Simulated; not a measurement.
# LiTiTe2 (P-3m1): how robust is the cRPA U?

Aim: hold the target of a cRPA run on LiTiTe2 (P-3m1) and move one thing at a time.

Calculated with an electronic-structure code; constrained RPA on LDA, plane waves, PAW.

Report form: the programs' logs are mostly left out.

## (1) The structure

It takes space group P-3m1 (No. 164, trigonal). The conventional cell has a = 4.002 Å, b = 4.002 Å, c = 6.879 Å, α = 90.00°, β = 90.00°, γ = 120.00°. Li has 6 Te at 2.93 Å nearest. Nearest to Ti lie 6 Te at 2.83 Å. Nearest to Te lie 3 Ti at 2.83 Å and 3 Li at 2.93 Å. Farther neighbours and most contacts between anions are not listed.

Coordinates:

```cif
data_structure
_symmetry_space_group_name_H-M 'P 1'
_symmetry_Int_Tables_number 1
_cell_length_a 4.0021
_cell_length_b 4.0021
_cell_length_c 6.8785
_cell_angle_alpha 90.000
_cell_angle_beta 90.000
_cell_angle_gamma 120.000
_cell_volume 95.41
loop_
_atom_site_label
_atom_site_type_symbol
_atom_site_fract_x
_atom_site_fract_y
_atom_site_fract_z
_atom_site_occupancy
Li1 Li 0.00000 0.00000 0.50000 1
Ti2 Ti 0.00000 0.00000 0.00000 1
Te3 Te 0.33333 0.66667 0.23864 1
Te4 Te 0.66667 0.33333 0.76136 1
```

The cell and positions are those that the Materials Project relaxed with its own functionals (PBE, PBE+U or r2SCAN), kept fixed. Spin-orbit coupling is left out unless a step names it. The default PAW set here is soft_2. Its files were made with PBE.

## (2) Base: Ti t2g, bands v1 to c2, 6×6×4 mesh, medium accuracy

Constrained RPA screens the interaction with every transition except those inside the target bands, which a later many-body model would treat itself.

The input, input.yaml:

```yaml
crystal:
  lattice:
    - [2.82994423, -2.82994426, 1.0e-08]
    - [-2.82994423, 1.0e-08, -2.82994426]
    - [3.97133157, 3.97133151, -3.97133151]
  atoms:
    - { symbol: Li, position: [0.0, 0.0, 0.5] }
    - { symbol: Ti, position: [0.0, 0.0, 0.0] }
    - { symbol: Te, position: [0.33333333, 0.66666667, 0.23863635] }
    - { symbol: Te, position: [0.66666667, 0.33333333, 0.76136365] }
kpoints:
  mp_grid: { grid: [6, 6, 4] }
hamiltonian:
  xc: lda
scf:
  occupations: { method: gaussian, width: 0.08 }
  n_extra_bands: 19
  max_iter: 150
output:
  crpa:
    kmesh: [6, 6, 4]
    target_bands: [v1, c2]
    projections: [{ species: Ti, l: d, shell: 3, orbitals: [dxz, dyz, dxy] }]
  local_orbitals:
    kmesh: [6, 6, 4]
    orbitals: [{ species: Ti, l: d, shell: 3, orbitals: [dxz, dyz, dxy] }]
    window: { bands: [v1, c2] }
    seedname: lo
```

Launch:

```console
$ dft run input.yaml --threads 4 --pin off --max-ram 9216MiB --backend cpu --events-out ev --progress --plain --runs-dir out
```

The job ended after 4.2 min (4 threads of Arm Neoverse V1, shared host; peak memory 0.86 GiB).

Numbers from this step:

| Quantity | Value |
| --- | --- |
| U | 1.511 eV |
| U prime (inter-orbital) | 0.9138 eV |
| J | 0.2887 eV |
| bare V | 12.21 eV |
| bare J | 0.4094 eV |
| stated bound on U | 0.002426 eV |
| U over bare V | 0.1238 |
| electrons in the window | 1.000 |
| head of the constrained inverse dielectric matrix | 0.03869 |
| least eigenvalue of the projection's overlap | 0.6474 |
| target functions | 3 |
| bands in the sums | 52 |
| r.m.s. miss of the model bands | 0.03322 eV |
| width of the target bands | 1.594 eV |
| weight of the projected orbitals in the window | 0.8724 |

On the Ti t2g shell, screening brings the on-site interaction from 12.2 eV down to U = 1.51 eV.

## (3) Changed: 6×6×2 mesh

input.yaml, the sections that differ from step 2:

```yaml
output:
  crpa:
    kmesh: [6, 6, 2]
    target_bands: [v1, c2]
    projections: [{ species: Ti, l: d, shell: 3, orbitals: [dxz, dyz, dxy] }]
# crystal, kpoints, hamiltonian, scf: as in step 2
```

Elapsed: 84 s, on 4 threads; peak memory 0.69 GiB; 5.4 min of CPU time.

Numbers from this step:

```yaml
u: 1.521 eV
u_prime_inter_orbital: 0.9233 eV
j: 0.2888 eV
bare_v: 12.22 eV
bare_j: 0.4090 eV
stated_bound_on_u: 0.002388 eV
u_over_bare_v: 0.1245
electrons_in_the_window: 1.000
head_of_the_constrained_inverse_dielectric_matrix: 0.03770
least_eigenvalue_of_the_projection_s_overlap: 0.6474
target_functions: 3
bands_in_the_sums: 52
width_of_the_target_bands: 1.594 eV
weight_of_the_projected_orbitals_in_the_window: 0.8724
```

On the Ti t2g shell, screening brings the on-site interaction from 12.2 eV down to U = 1.52 eV.

## (4) Changed: 3×3×2 mesh

input.yaml: that of step 3 with these lines changed.

```diff
@@ -20,3 +20,3 @@
   crpa:
-    kmesh: [6, 6, 2]
+    kmesh: [3, 3, 2]
     target_bands: [v1, c2]
```

The job ended after 15 s (4 threads; peak memory 0.57 GiB; 54 s of CPU time).

This step gave:

```yaml
u: 1.475 eV
u_prime_inter_orbital: 0.8588 eV
j: 0.2986 eV
bare_v: 12.57 eV
bare_j: 0.4183 eV
stated_bound_on_u: 0.002639 eV
u_over_bare_v: 0.1173
electrons_in_the_window: 1.000
head_of_the_constrained_inverse_dielectric_matrix: 0.01864
least_eigenvalue_of_the_projection_s_overlap: 0.6792
target_functions: 3
bands_in_the_sums: 52
width_of_the_target_bands: 1.594 eV
weight_of_the_projected_orbitals_in_the_window: 0.8724
```

On the Ti t2g shell, screening brings the on-site interaction from 12.6 eV down to U = 1.47 eV.

## (5) Changed: accuracy high

input.yaml: that of step 4 with these lines changed.

```diff
@@ -20,4 +20,5 @@
   crpa:
-    kmesh: [3, 3, 2]
+    kmesh: [6, 6, 4]
     target_bands: [v1, c2]
     projections: [{ species: Ti, l: d, shell: 3, orbitals: [dxz, dyz, dxy] }]
+    accuracy: high
```

Run time: 8.1 min. Hardware: 4 threads; peak memory 0.93 GiB.

Numbers from this step:

```
U                                                 : 1.512 eV
U prime (inter-orbital)                           : 0.9140 eV
J                                                 : 0.2888 eV
bare V                                            : 12.21 eV
bare J                                            : 0.4094 eV
stated bound on U                                 : 1.75e-4 eV
U over bare V                                     : 0.1238
electrons in the window                           : 1.000
head of the constrained inverse dielectric matrix : 0.03869
least eigenvalue of the projection's overlap      : 0.6474
target functions                                  : 3
bands in the sums                                 : 52
width of the target bands                         : 1.594 eV
weight of the projected orbitals in the window    : 0.8724
```

On the Ti t2g shell, screening brings the on-site interaction from 12.2 eV down to U = 1.51 eV.

## (6) Changed: sums over states on smooth products

input.yaml: that of step 5 with these lines changed.

```diff
@@ -23,2 +23,5 @@
     projections: [{ species: Ti, l: d, shell: 3, orbitals: [dxz, dyz, dxy] }]
-    accuracy: high
+    accuracy: sum_over_states
+    pair_densities: pseudo
+    n_empty_bands: 48
+    ecut_chi: 136
```

Wall time 48 s (4 threads); peak memory 0.74 GiB; 3 min of CPU time.

This variant gives U = 1.60 eV against 1.51 eV. It is a finite sum over empty states with no bound on its error and stays out of the table below.

## (7) Changed: spin-orbit coupling, which the program doesn't serve

This step: constrained RPA on LDA with spin-orbit coupling, plane waves, PAW.

input.yaml: that of step 6 with these lines changed.

```diff
@@ -18,2 +18,5 @@
   max_iter: 150
+magnetization:
+  noncollinear: true
+  spin_orbit: true
 output:
@@ -23,5 +26 @@
     projections: [{ species: Ti, l: d, shell: 3, orbitals: [dxz, dyz, dxy] }]
-    accuracy: sum_over_states
-    pair_densities: pseudo
-    n_empty_bands: 48
-    ecut_chi: 136
```

It took 0.03 s on 4 threads; peak memory 0.033 GiB.

The input was rejected at the start.

The program's message: “Error: output.crpa with magnetization.noncollinear: true — the cRPA pipeline runs scalar-band solve channels only (unpolarised or collinear) — spinor oscillator elements are not implemented; use a col …”

The fault put into this input: spin-orbit coupling, which the program doesn't serve.

## (8) Side by side

Times are wall times on 4 threads of Arm Neoverse V1, shared host, good to a factor of about two.

```tsv
run	bare V (eV)	U (eV)	J (eV)	bound on U (eV)	width (eV)	time
target window	12.21	1.511	0.289	0.0024	1.59	4.2 min
6×6×2 mesh	12.22	1.521	0.289	0.0024	1.59	84 s
3×3×2 mesh	12.57	1.475	0.299	0.0026	1.59	15 s
accuracy high	12.21	1.512	0.289	0.0002	1.59	8.1 min
```

## (9) Summary of results

| Property | Result |
| --- | --- |
| target window | U 1.51 eV, J 0.29 eV |
| 6×6×2 mesh | U 1.52 eV, J 0.29 eV |
| 3×3×2 mesh | U 1.47 eV, J 0.30 eV |
| accuracy high | U 1.51 eV, J 0.29 eV |

In words: 6×6×2 mesh moves U by +0.01 eV at 0.33 times the time. 3×3×2 mesh moves U by −0.04 eV at 0.058 times the time. Accuracy high moves U by +0.0003 eV (within the solver's bounds, for the mean over orbitals). The printed bound covers the solver alone, not the mesh, and no denser mesh than the base was run. The parent state is non-magnetic and the interaction static (zero frequency); U depends on the window and the orbitals, so it belongs to this model alone.

[Paths, hosts, dates, memory and timing lines, banners, echoed tables and standing remarks are left out of the program output.]

[Logs are printed without paths, hosts, clocks, repeated set-up lines and the standing remarks that a program may print on its own settings, such as how far it seeks lower states.]

[Runs of the session that timed out or met a known fault of the program may be left out.]

[Hosts, paths, dates, database ids (printed as entryN), source tags and the programs' standing remarks are cut or masked in the printed files.]
